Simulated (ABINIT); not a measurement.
# BaO: electron–phonon self-energy of the band edges in ABINIT

How far do phonons shift the band edges of BaO, and how fast does the sum over wavevectors converge?

Calculated with ABINIT 10.8.3; DFT LDA, scalar-relativistic, plane waves, PseudoDojo norm-conserving pseudopotentials.

This is a report of a sequence of runs, with most program output left out.

## 1. Starting point

Symmetry: P6_3/mmc, No. 194, hexagonal system. The conventional cell has a = 3.819 Å, b = 3.819 Å, c = 6.654 Å, α = 90.00°, β = 90.00°, γ = 120.00°. Ba has 6 O at 2.76 Å nearest. Nearest to O lie 6 Ba at 2.76 Å. Farther neighbours and most contacts between anions are not listed.

## 2. Relaxation

Band edges move by tens of meV for each per cent of volume, so cell and ions are relaxed before anything is read from the bands.

relax.abi

```
# relaxation
ionmov 2
optcell 2
ecutsm 0.5
dilatmx 1.08
ntime 40
tolmxf 2.0d-06
tolvrs 1.0d-14
prtwf 0
prtden 0
chksymtnons 0

# basis, mesh and filling
ecut 42.0
ngkpt 6 6 4
nshiftk 1
shiftk 0.0 0.0 0.0
istwfk *1
occopt 1
nband 16
nstep 100
diemac 9.0
prtebands 0
prtgsr 0

# cell and atoms
acell 3*1.0 Angstrom
rprim 
    3.81863346 0.0 0.0
    -1.90931673 3.30703359 0.0
    0.0 0.0 6.65419919
ntypat 2
znucl 56 8
natom 4
typat 1 1 2 2
xred 
    0.33333333 0.66666667 0.25
    0.66666667 0.33333333 0.75
    0.0 0.0 0.5
    0.0 0.0 0.0
pp_dirpath "./pseudo"
pseudos "Ba.upf, O.upf"
```

Started as:

```console
$ OMP_NUM_THREADS=1 mpirun -n 8 abinit relax.abi > relax.log
```

It took 3.7 min on 8 MPI ranks of Intel Xeon Platinum 8375C at 2.90GHz (Ice Lake), shared host; peak memory 0.12 GiB.

Step by step:

| step | energy less that of the first step (eV) | largest force (eV/Å) | volume (Å³) |
| --- | --- | --- | --- |
| 1 | 0.0000 | 0.0000 | 84.03 |
| 2 | -0.0432 | 0.0000 | 82.64 |
| 3 | -0.1133 | 0.0000 | 77.22 |
| 4 | -0.1144 | 0.0000 | 77.83 |
| 5 | -0.1144 | 0.0000 | 77.79 |
| 6 | -0.1145 | 0.0000 | 77.72 |
| 7 | -0.1145 | 0.0000 | 77.73 |
| 8 | -0.1145 | 0.0000 | 77.75 |
| 9 | -0.1145 | 0.0000 | 77.76 |

| conventional cell, symmetrised | before | after | change |
| --- | --- | --- | --- |
| a (Å) | 3.819 | 3.720 | -2.6 % |
| b (Å) | 3.819 | 3.720 | -2.6 % |
| c (Å) | 6.654 | 6.489 | -2.5 % |
| volume (Å³/atom) | 21.01 | 19.44 | -7.5 % |

This step gave:

```
free energy     : -2437.4947 eV
volume per atom : 19.44 Å³
pressure        : 3.12e-4 GPa
```

The cell shrank by 7.5 % in volume.

## 3. Ground state

The ground state, with its potential written out for the Sternheimer part of the self-energy.

gs.abi

```
# ground state
tolvrs 1.0d-16
prtden 1
prtwf 1

# basis, mesh and filling
ecut 42.0
ngkpt 6 6 4
nshiftk 1
shiftk 0.0 0.0 0.0
istwfk *1
occopt 1
nband 16
nstep 100
diemac 9.0
prtebands 0
prtgsr 0

# cell and atoms
acell 3*1.0 Angstrom
rprim 
    3.719724906 0.0 0.0
    -1.859862453 3.221376264 0.0
    0.0 0.0 6.489160123
ntypat 2
znucl 56 8
natom 4
typat 1 1 2 2
xred 
    0.3333333333 0.6666666667 0.25
    0.6666666667 0.3333333333 0.75
    0.0 0.0 0.5
    0.0 0.0 0.0
pp_dirpath "./pseudo"
pseudos "Ba.upf, O.upf"

prtpot 1
```

Started as:

```console
$ OMP_NUM_THREADS=1 mpirun -n 8 abinit gs.abi > gs.log
```

Elapsed: 27 s, on 8 MPI ranks; peak memory 0.11 GiB; 3.6 min of CPU time.

Numbers from this step:

```
pressure : -0.01967 GPa
```

The run ends at a pressure of -0.02 GPa.

## 4. Linear response on the coarse mesh

Phonons and first-order potentials on the 3×3×2 mesh, with the field response for the long-range dipole terms.

dfpt.abi

```
ndtset 7

# common to the responses
getwfk_filepath "gso_WFK"
nqpt 1
kptopt 3
rfphon 1
rfatpol 1 4
rfdir 1 1 1
tolvrs 1.0d-08
prtpot 1
prtwf 0
prepgkk 0

# d/dk
qpt1 0.0 0.0 0.0
kptopt1 2
rfphon1 0
rfelfd1 2
iscf1 -3
tolvrs1 0.0
tolwfr1 1.0d-18
prtwf1 1
prtpot1 0

# zone centre: displacements and field
qpt2 0.0 0.0 0.0
kptopt2 2
rfelfd2 3
getddk2 1

# the other wavevectors
qpt3 0.3333333333 0.0 0.0
qpt4 0.3333333333 0.3333333333 0.0
qpt5 0.0 0.0 0.5
qpt6 0.3333333333 0.0 0.5
qpt7 0.3333333333 0.3333333333 0.5
getwfq_filepath3 "gso_WFK"
getwfq_filepath4 "gso_WFK"
getwfq_filepath5 "gso_WFK"
getwfq_filepath6 "gso_WFK"
getwfq_filepath7 "gso_WFK"

# basis, mesh and filling
ecut 42.0
ngkpt 6 6 4
nshiftk 1
shiftk 0.0 0.0 0.0
istwfk *1
occopt 1
nband 16
nstep 100
diemac 9.0
prtebands 0
prtgsr 0

# cell and atoms
acell 3*1.0 Angstrom
rprim 
    3.719724906 0.0 0.0
    -1.859862453 3.221376264 0.0
    0.0 0.0 6.489160123
ntypat 2
znucl 56 8
natom 4
typat 1 1 2 2
xred 
    0.3333333333 0.6666666667 0.25
    0.6666666667 0.3333333333 0.75
    0.0 0.0 0.5
    0.0 0.0 0.0
pp_dirpath "./pseudo"
pseudos "Ba.upf, O.upf"
```

Started as:

```console
$ OMP_NUM_THREADS=1 mpirun -n 8 abinit dfpt.abi > dfpt.log
```

Wall time 45 min (8 MPI ranks); peak memory 0.25 GiB.

ε∞:

```
4.62 0.00 0.00
0.00 4.62 0.00
0.00 0.00 4.94
```

The principal values of the ε∞ are 4.62, 4.62 and 4.94.

## 5. Bands for the sum, k-mesh 3×3×2

The sum over wavevectors needs wavefunctions at k + q, with a few empty bands.

nscf3_26.abi

```
# bands on the mesh of the sum
iscf -2
getden_filepath "gso_DEN"
tolwfr 1.0d-16
nbdbuf 4
prtwf 1

# basis, mesh and filling
ecut 42.0
ngkpt 3 3 2
nshiftk 1
shiftk 0.0 0.0 0.0
istwfk *1
occopt 1
nband 30
nstep 100
diemac 9.0
prtebands 0
prtgsr 0

# cell and atoms
acell 3*1.0 Angstrom
rprim 
    3.719724906 0.0 0.0
    -1.859862453 3.221376264 0.0
    0.0 0.0 6.489160123
ntypat 2
znucl 56 8
natom 4
typat 1 1 2 2
xred 
    0.3333333333 0.6666666667 0.25
    0.6666666667 0.3333333333 0.75
    0.0 0.0 0.5
    0.0 0.0 0.0
pp_dirpath "./pseudo"
pseudos "Ba.upf, O.upf"
```

Started as:

```console
$ OMP_NUM_THREADS=1 mpirun -n 8 abinit nscf3_26.abi > nscf3_26.log
```

Wall time 8.4 s (8 MPI ranks); peak memory 0.09 GiB; 66 s of CPU time.

Numbers from this step:

```yaml
gap_on_the_mesh_of_this_run: 2.642 eV
```

## 6. The electron–phonon self-energy, k-mesh 3×3×2, fine mesh 3×3×2

The Fan–Migdal and Debye–Waller terms at the band edges. High empty bands enter by the Sternheimer equation, and the divergence of polar coupling at the zone centre is integrated analytically.

eph_q3.abi

```
# electron-phonon self-energy
optdriver 7
eph_task 4
getddb_filepath "merged_DDB"
getdvdb_filepath "merged_DVDB"
getwfk_filepath "nscf3_26o_WFK"
getpot_filepath "gso_POT"
ddb_ngqpt 3 3 2
eph_ngqpt_fine 3 3 2
eph_stern 1
eph_intmeth 1
zcut 0.01 eV
tmesh 0.0 100.0 9
gw_qprange 0
symsigma 1
eph_frohl_ntheta 12
nfreqsp 241
freqspmax 2.4 eV
prtphdos 0
mixprec 1
boxcutmin 1.1
tolwfr 1.0d-14

# basis, mesh and filling
ecut 42.0
ngkpt 3 3 2
nshiftk 1
shiftk 0.0 0.0 0.0
istwfk *1
occopt 1
nband 26
nstep 100
diemac 9.0
prtebands 0
prtgsr 0

# cell and atoms
acell 3*1.0 Angstrom
rprim 
    3.719724906 0.0 0.0
    -1.859862453 3.221376264 0.0
    0.0 0.0 6.489160123
ntypat 2
znucl 56 8
natom 4
typat 1 1 2 2
xred 
    0.3333333333 0.6666666667 0.25
    0.6666666667 0.3333333333 0.75
    0.0 0.0 0.5
    0.0 0.0 0.0
pp_dirpath "./pseudo"
pseudos "Ba.upf, O.upf"
```

mrgddb.in

```
merged_DDB
merged
6
dfpto_DS2_DDB
dfpto_DS3_DDB
dfpto_DS4_DDB
dfpto_DS5_DDB
dfpto_DS6_DDB
dfpto_DS7_DDB
```

mrgdv.in

```
merged_DVDB
merged
28
dfpto_DS2_POT1
dfpto_DS2_POT3
dfpto_DS2_POT7
dfpto_DS2_POT9
dfpto_DS3_POT1
dfpto_DS3_POT2
dfpto_DS3_POT3
dfpto_DS3_POT7
dfpto_DS3_POT8
dfpto_DS3_POT9
dfpto_DS4_POT1
dfpto_DS4_POT3
dfpto_DS4_POT7
dfpto_DS4_POT9
dfpto_DS5_POT1
dfpto_DS5_POT3
dfpto_DS5_POT7
dfpto_DS5_POT9
dfpto_DS6_POT1
dfpto_DS6_POT2
dfpto_DS6_POT3
dfpto_DS6_POT7
dfpto_DS6_POT8
dfpto_DS6_POT9
dfpto_DS7_POT1
dfpto_DS7_POT3
dfpto_DS7_POT7
dfpto_DS7_POT9
```

Started as:

```console
$ OMP_NUM_THREADS=1 mpirun -n 8 abinit eph_q3.abi > eph_q3.log
```

Elapsed: 12 s, on 8 MPI ranks; peak memory 0.13 GiB; 98 s of CPU time.

Bands 1 to 16 are filled; E_QP and Z are left blank where the level sits near a pole and the linearised equation fails. Self energy, by row:

| T (K) | k1 | k2 | k3 | band | E_KS (eV) | E_QP (eV) | E_QP - E_KS (eV) | Re Sigma(E_KS) (eV) | Im Sigma(E_KS) (eV) | Z | Fan-Migdal (eV) | Debye-Waller (eV) |
| --- | --- | --- | --- | --- | --- | --- | --- | --- | --- | --- | --- | --- |
| 0 | 0.3333 | 0.3333 | 0.5 | 15 | 6.09 | 6.336 | 0.246 | 0.279 | -0.002 | 0.884 | -6.343 | 6.622 |
| 0 | 0.3333 | 0.3333 | 0.5 | 16 | 6.09 | 6.336 | 0.246 | 0.279 | -0.002 | 0.884 | -6.343 | 6.622 |
| 0 | 0.3333 | 0.3333 | 0.5 | 17 | 10.86 | 10.7 | -0.163 | -0.291 | -0.009 | 0.561 | -0.483 | 0.192 |
| 0 | 0.3333 | 0.3333 | 0.5 | 18 | 10.86 | 10.7 | -0.163 | -0.291 | -0.009 | 0.561 | -0.483 | 0.192 |
| 300 | 0.3333 | 0.3333 | 0.5 | 15 | 6.09 | 6.313 | 0.223 | 0.288 | -0.004 | 0.774 | -15.64 | 15.93 |
| 300 | 0.3333 | 0.3333 | 0.5 | 16 | 6.09 | 6.313 | 0.223 | 0.288 | -0.004 | 0.774 | -15.64 | 15.93 |
| 300 | 0.3333 | 0.3333 | 0.5 | 17 | 10.86 | - | - | -0.303 | -0.024 | - | -0.873 | 0.57 |
| 300 | 0.3333 | 0.3333 | 0.5 | 18 | 10.86 | - | - | -0.303 | -0.024 | - | -0.873 | 0.57 |
| 600 | 0.3333 | 0.3333 | 0.5 | 15 | 6.09 | 6.287 | 0.197 | 0.309 | -0.007 | 0.639 | -29.81 | 30.12 |
| 600 | 0.3333 | 0.3333 | 0.5 | 16 | 6.09 | 6.287 | 0.197 | 0.309 | -0.007 | 0.639 | -29.81 | 30.12 |
| 600 | 0.3333 | 0.3333 | 0.5 | 17 | 10.86 | - | - | -0.329 | -0.046 | - | -1.425 | 1.096 |
| 600 | 0.3333 | 0.3333 | 0.5 | 18 | 10.86 | - | - | -0.329 | -0.046 | - | -1.425 | 1.096 |
| 0 | 0.3333 | 0 | 0 | 16 | 5.953 | 6.113 | 0.159 | 0.288 | -0.011 | 0.553 | -6.204 | 6.492 |
| 0 | 0.3333 | 0 | 0 | 17 | 8.732 | - | - | -0.297 | -0.017 | - | -0.405 | 0.108 |
| 300 | 0.3333 | 0 | 0 | 16 | 5.953 | - | - | 0.285 | -0.025 | - | -14.65 | 14.94 |
| 300 | 0.3333 | 0 | 0 | 17 | 8.732 | - | - | -0.271 | -0.044 | - | -0.579 | 0.309 |
| 600 | 0.3333 | 0 | 0 | 16 | 5.953 | - | - | 0.286 | -0.047 | - | -27.82 | 28.1 |
| 600 | 0.3333 | 0 | 0 | 17 | 8.732 | - | - | -0.239 | -0.085 | - | -0.831 | 0.592 |

Non-adiabatic Allen-Heine-Cardona theory, fixed cell. Table of shift of the fundamental gap, on the mass shell by temperature:

| temperature (K) | shift of the fundamental gap, on the mass shell (meV) |
| --- | --- |
| 0 | -576 |
| 100 | -571 |
| 200 | -563 |
| 300 | -559 |
| 400 | -555 |
| 500 | -552 |
| 600 | -548 |
| 700 | -546 |
| 800 | -543 |

## 7. The electron–phonon self-energy, k-mesh 6×6×4, fine mesh 6×6×4

A denser mesh for the sum, with the potentials interpolated from the coarse one.

eph_q6.abi, as its differences from eph_q3.abi of step 6:

```diff
@@ -5,6 +5,6 @@
 getdvdb_filepath "merged_DVDB"
-getwfk_filepath "nscf3_26o_WFK"
+getwfk_filepath "nscf6_26o_WFK"
 getpot_filepath "gso_POT"
 ddb_ngqpt 3 3 2
-eph_ngqpt_fine 3 3 2
+eph_ngqpt_fine 6 6 4
 eph_stern 1
@@ -25,3 +25,3 @@
 ecut 42.0
-ngkpt 3 3 2
+ngkpt 6 6 4
 nshiftk 1
```

Started as:

```console
$ OMP_NUM_THREADS=1 mpirun -n 8 abinit eph_q6.abi > eph_q6.log
```

Wall time 29 s (8 MPI ranks); peak memory 0.14 GiB.

Bands 1 to 16 are filled; E_QP and Z are left blank where the level sits near a pole and the linearised equation fails. Self energy, by row:

| T (K) | k1 | k2 | k3 | band | E_KS (eV) | E_QP (eV) | E_QP - E_KS (eV) | Re Sigma(E_KS) (eV) | Im Sigma(E_KS) (eV) | Z | Fan-Migdal (eV) | Debye-Waller (eV) |
| --- | --- | --- | --- | --- | --- | --- | --- | --- | --- | --- | --- | --- |
| 0 | 0.3333 | 0.3333 | 0.5 | 15 | 6.09 | 6.233 | 0.143 | 0.169 | -0.002 | 0.842 | -6.479 | 6.648 |
| 0 | 0.3333 | 0.3333 | 0.5 | 16 | 6.09 | 6.233 | 0.143 | 0.169 | -0.002 | 0.842 | -6.479 | 6.648 |
| 0 | 0.3333 | 0.3333 | 0.5 | 17 | 10.86 | - | - | -0.189 | -0.123 | - | -0.384 | 0.195 |
| 0 | 0.3333 | 0.3333 | 0.5 | 18 | 10.86 | - | - | -0.189 | -0.123 | - | -0.384 | 0.195 |
| 300 | 0.3333 | 0.3333 | 0.5 | 15 | 6.09 | 6.225 | 0.135 | 0.186 | -0.005 | 0.729 | -16.96 | 17.14 |
| 300 | 0.3333 | 0.3333 | 0.5 | 16 | 6.09 | 6.225 | 0.135 | 0.186 | -0.005 | 0.729 | -16.96 | 17.14 |
| 300 | 0.3333 | 0.3333 | 0.5 | 17 | 10.86 | - | - | -0.159 | -0.211 | - | -0.798 | 0.639 |
| 300 | 0.3333 | 0.3333 | 0.5 | 18 | 10.86 | - | - | -0.159 | -0.211 | - | -0.798 | 0.639 |
| 600 | 0.3333 | 0.3333 | 0.5 | 15 | 6.09 | 6.222 | 0.132 | 0.227 | -0.009 | 0.582 | -32.31 | 32.54 |
| 600 | 0.3333 | 0.3333 | 0.5 | 16 | 6.09 | 6.222 | 0.132 | 0.227 | -0.009 | 0.582 | -32.31 | 32.54 |
| 600 | 0.3333 | 0.3333 | 0.5 | 17 | 10.86 | - | - | -0.141 | -0.358 | - | -1.374 | 1.233 |
| 600 | 0.3333 | 0.3333 | 0.5 | 18 | 10.86 | - | - | -0.141 | -0.358 | - | -1.374 | 1.233 |
| 0 | 0.5 | 0 | 0 | 16 | 6.086 | 6.228 | 0.142 | 0.173 | -0.003 | 0.823 | -6.341 | 6.514 |
| 0 | 0.5 | 0 | 0 | 17 | 8.419 | 8.295 | -0.124 | -0.133 | -0.001 | 0.931 | -0.149 | 0.016 |
| 300 | 0.5 | 0 | 0 | 16 | 6.086 | 6.218 | 0.133 | 0.19 | -0.007 | 0.7 | -15.97 | 16.16 |
| 300 | 0.5 | 0 | 0 | 17 | 8.419 | 8.328 | -0.091 | -0.106 | -0.002 | 0.855 | -0.187 | 0.081 |
| 600 | 0.5 | 0 | 0 | 16 | 6.086 | 6.213 | 0.127 | 0.234 | -0.014 | 0.544 | -30.32 | 30.55 |
| 600 | 0.5 | 0 | 0 | 17 | 8.419 | 8.361 | -0.058 | -0.077 | -0.003 | 0.758 | -0.236 | 0.159 |

Non-adiabatic Allen-Heine-Cardona theory, fixed cell. Table of shift of the fundamental gap, on the mass shell by temperature:

| temperature (K) | shift of the fundamental gap, on the mass shell (meV) |
| --- | --- |
| 0 | -302 |
| 100 | -298 |
| 200 | -292 |
| 300 | -292 |
| 400 | -294 |
| 500 | -298 |
| 600 | -304 |
| 700 | -310 |
| 800 | -316 |

On the mass shell the zero-point shift moves by +274 meV from the mesh before. The band edge has moved to another point of the mesh, so part of the change comes from another state.

## 8. Self-energy, k-mesh 9×9×6, fine mesh 9×9×6

eph_q9.abi, as its differences from eph_q6.abi of step 7:

```diff
@@ -5,6 +5,6 @@
 getdvdb_filepath "merged_DVDB"
-getwfk_filepath "nscf6_26o_WFK"
+getwfk_filepath "nscf9_26o_WFK"
 getpot_filepath "gso_POT"
 ddb_ngqpt 3 3 2
-eph_ngqpt_fine 6 6 4
+eph_ngqpt_fine 9 9 6
 eph_stern 1
@@ -25,3 +25,3 @@
 ecut 42.0
-ngkpt 6 6 4
+ngkpt 9 9 6
 nshiftk 1
```

Started as:

```console
$ OMP_NUM_THREADS=1 mpirun -n 8 abinit eph_q9.abi > eph_q9.log
```

Wall time 80 s (8 MPI ranks); peak memory 0.18 GiB.

Bands 1 to 16 are filled; E_QP and Z are left blank where the level sits near a pole and the linearised equation fails. Self energy, by row:

| T (K) | k1 | k2 | k3 | band | E_KS (eV) | E_QP (eV) | E_QP - E_KS (eV) | Re Sigma(E_KS) (eV) | Im Sigma(E_KS) (eV) | Z | Fan-Migdal (eV) | Debye-Waller (eV) |
| --- | --- | --- | --- | --- | --- | --- | --- | --- | --- | --- | --- | --- |
| 0 | 0.3333 | 0.3333 | 0.5 | 15 | 6.09 | 6.202 | 0.112 | 0.144 | -0.003 | 0.774 | -6.517 | 6.661 |
| 0 | 0.3333 | 0.3333 | 0.5 | 16 | 6.09 | 6.202 | 0.112 | 0.144 | -0.003 | 0.774 | -6.517 | 6.661 |
| 0 | 0.3333 | 0.3333 | 0.5 | 17 | 10.86 | - | - | -0.007 | -0.105 | - | -0.204 | 0.196 |
| 0 | 0.3333 | 0.3333 | 0.5 | 18 | 10.86 | - | - | -0.007 | -0.105 | - | -0.204 | 0.196 |
| 300 | 0.3333 | 0.3333 | 0.5 | 15 | 6.09 | 6.197 | 0.107 | 0.174 | -0.008 | 0.615 | -17.47 | 17.64 |
| 300 | 0.3333 | 0.3333 | 0.5 | 16 | 6.09 | 6.197 | 0.107 | 0.174 | -0.008 | 0.615 | -17.47 | 17.64 |
| 300 | 0.3333 | 0.3333 | 0.5 | 17 | 10.86 | - | - | 0.008 | -0.165 | - | -0.656 | 0.664 |
| 300 | 0.3333 | 0.3333 | 0.5 | 18 | 10.86 | - | - | 0.008 | -0.165 | - | -0.656 | 0.664 |
| 600 | 0.3333 | 0.3333 | 0.5 | 15 | 6.09 | - | - | 0.251 | -0.017 | - | -33.28 | 33.54 |
| 600 | 0.3333 | 0.3333 | 0.5 | 16 | 6.09 | - | - | 0.251 | -0.017 | - | -33.28 | 33.54 |
| 600 | 0.3333 | 0.3333 | 0.5 | 17 | 10.86 | - | - | 0.046 | -0.269 | - | -1.237 | 1.283 |
| 600 | 0.3333 | 0.3333 | 0.5 | 18 | 10.86 | - | - | 0.046 | -0.269 | - | -1.237 | 1.283 |
| 0 | 0.4444 | 0 | 0 | 16 | 6.068 | 6.177 | 0.109 | 0.152 | -0.005 | 0.717 | -6.377 | 6.528 |
| 0 | 0.4444 | 0 | 0 | 17 | 8.467 | 8.379 | -0.088 | -0.11 | -0.003 | 0.803 | -0.161 | 0.051 |
| 300 | 0.4444 | 0 | 0 | 16 | 6.068 | 6.172 | 0.103 | 0.181 | -0.01 | 0.57 | -16.43 | 16.61 |
| 300 | 0.4444 | 0 | 0 | 17 | 8.467 | 8.403 | -0.064 | -0.091 | -0.005 | 0.709 | -0.27 | 0.18 |
| 600 | 0.4444 | 0 | 0 | 16 | 6.068 | - | - | 0.255 | -0.021 | - | -31.19 | 31.45 |
| 600 | 0.4444 | 0 | 0 | 17 | 8.467 | 8.422 | -0.045 | -0.078 | -0.01 | 0.575 | -0.426 | 0.348 |

Non-adiabatic Allen-Heine-Cardona theory, fixed cell. Table of shift of the fundamental gap, on the mass shell by temperature:

| temperature (K) | shift of the fundamental gap, on the mass shell (meV) |
| --- | --- |
| 0 | -254 |
| 100 | -250 |
| 200 | -252 |
| 300 | -265 |
| 400 | -284 |
| 500 | -306 |
| 600 | -329 |
| 700 | -354 |
| 800 | -379 |

On the mass shell the zero-point shift moves by +48 meV from the mesh before. The band edge has moved to another point of the mesh, so part of the change comes from another state.

## 9. Self-energy, k-mesh 12×12×8, fine mesh 12×12×8

eph_q12.abi, as its differences from eph_q9.abi of step 8:

```diff
@@ -5,6 +5,6 @@
 getdvdb_filepath "merged_DVDB"
-getwfk_filepath "nscf9_26o_WFK"
+getwfk_filepath "nscf12_26o_WFK"
 getpot_filepath "gso_POT"
 ddb_ngqpt 3 3 2
-eph_ngqpt_fine 9 9 6
+eph_ngqpt_fine 12 12 8
 eph_stern 1
@@ -25,3 +25,3 @@
 ecut 42.0
-ngkpt 9 9 6
+ngkpt 12 12 8
 nshiftk 1
```

Started as:

```console
$ OMP_NUM_THREADS=1 mpirun -n 8 abinit eph_q12.abi > eph_q12.log
```

The job ended after 2 min (8 MPI ranks; peak memory 0.25 GiB; 16 min of CPU time).

Bands 1 to 16 are filled; E_QP and Z are left blank where the level sits near a pole and the linearised equation fails. Self energy, by row:

| T (K) | k1 | k2 | k3 | band | E_KS (eV) | E_QP (eV) | E_QP - E_KS (eV) | Re Sigma(E_KS) (eV) | Im Sigma(E_KS) (eV) | Z | Fan-Migdal (eV) | Debye-Waller (eV) |
| --- | --- | --- | --- | --- | --- | --- | --- | --- | --- | --- | --- | --- |
| 0 | 0.3333 | 0.3333 | 0.5 | 15 | 6.09 | 6.185 | 0.095 | 0.136 | -0.004 | 0.697 | -6.53 | 6.666 |
| 0 | 0.3333 | 0.3333 | 0.5 | 16 | 6.09 | 6.185 | 0.095 | 0.136 | -0.004 | 0.697 | -6.53 | 6.666 |
| 0 | 0.3333 | 0.3333 | 0.5 | 17 | 10.86 | - | - | -0.009 | -0.09 | - | -0.205 | 0.196 |
| 0 | 0.3333 | 0.3333 | 0.5 | 18 | 10.86 | - | - | -0.009 | -0.09 | - | -0.205 | 0.196 |
| 300 | 0.3333 | 0.3333 | 0.5 | 15 | 6.09 | - | - | 0.187 | -0.026 | - | -17.71 | 17.9 |
| 300 | 0.3333 | 0.3333 | 0.5 | 16 | 6.09 | - | - | 0.187 | -0.026 | - | -17.71 | 17.9 |
| 300 | 0.3333 | 0.3333 | 0.5 | 17 | 10.86 | - | - | 0.029 | -0.16 | - | -0.647 | 0.676 |
| 300 | 0.3333 | 0.3333 | 0.5 | 18 | 10.86 | - | - | 0.029 | -0.16 | - | -0.647 | 0.676 |
| 600 | 0.3333 | 0.3333 | 0.5 | 15 | 6.09 | - | - | 0.318 | -0.082 | - | -33.73 | 34.05 |
| 600 | 0.3333 | 0.3333 | 0.5 | 16 | 6.09 | - | - | 0.318 | -0.082 | - | -33.73 | 34.05 |
| 600 | 0.3333 | 0.3333 | 0.5 | 17 | 10.86 | - | - | 0.089 | -0.272 | - | -1.219 | 1.309 |
| 600 | 0.3333 | 0.3333 | 0.5 | 18 | 10.86 | - | - | 0.089 | -0.272 | - | -1.219 | 1.309 |
| 0 | 0.5 | 0 | 0 | 16 | 6.086 | 6.183 | 0.097 | 0.136 | -0.004 | 0.712 | -6.395 | 6.532 |
| 0 | 0.5 | 0 | 0 | 17 | 8.419 | 8.344 | -0.075 | -0.087 | -0.002 | 0.863 | -0.103 | 0.016 |
| 300 | 0.5 | 0 | 0 | 16 | 6.086 | 6.172 | 0.087 | 0.169 | -0.014 | 0.513 | -16.7 | 16.86 |
| 300 | 0.5 | 0 | 0 | 17 | 8.419 | 8.365 | -0.054 | -0.072 | -0.003 | 0.755 | -0.158 | 0.086 |
| 600 | 0.5 | 0 | 0 | 16 | 6.086 | - | - | 0.252 | -0.037 | - | -31.71 | 31.97 |
| 600 | 0.5 | 0 | 0 | 17 | 8.419 | 8.378 | -0.042 | -0.07 | -0.007 | 0.591 | -0.241 | 0.17 |

Non-adiabatic Allen-Heine-Cardona theory, fixed cell. Shift of the fundamental gap, on the mass shell against temperature:

| temperature (K) | shift of the fundamental gap, on the mass shell (meV) |
| --- | --- |
| 0 | -223 |
| 100 | -221 |
| 200 | -230 |
| 300 | -259 |
| 400 | -297 |
| 500 | -342 |
| 600 | -388 |
| 700 | -437 |
| 800 | -486 |

On the mass shell the zero-point shift moves by +31 meV from the mesh before. The band edge has moved to another point of the mesh, so part of the change comes from another state.

## 10. Bands for the sum, k-mesh 18×18×12

The geometry of step 5 again, with the k-mesh changed.

nscf18_26.abi, as its differences from nscf3_26.abi of step 5:

```diff
@@ -9,3 +9,3 @@
 ecut 42.0
-ngkpt 3 3 2
+ngkpt 18 18 12
 nshiftk 1
```

The mesh is denser.

Started as:

```console
$ OMP_NUM_THREADS=1 mpirun -n 8 abinit nscf18_26.abi > nscf18_26.log
```

Wall time 3.2 min (8 MPI ranks); peak memory 0.19 GiB.

Numbers from this step:

```
gap on the mesh of this run : 2.329 eV
```

Against step 5 (now k-mesh 18×18×12), the gap on the mesh of this run goes from 2.64 eV to 2.33 eV.

[end of part 1 of 2]

[Launcher and loader lines and one remark on files are left out of these logs.]

[Logs are printed without paths, hosts, clocks, repeated set-up lines and the standing remarks that a program may print on its own settings, such as how far it seeks lower states.]

[Hosts, paths, dates, database ids (printed as entryN), source tags and the programs' standing remarks are cut or masked in the printed files.]
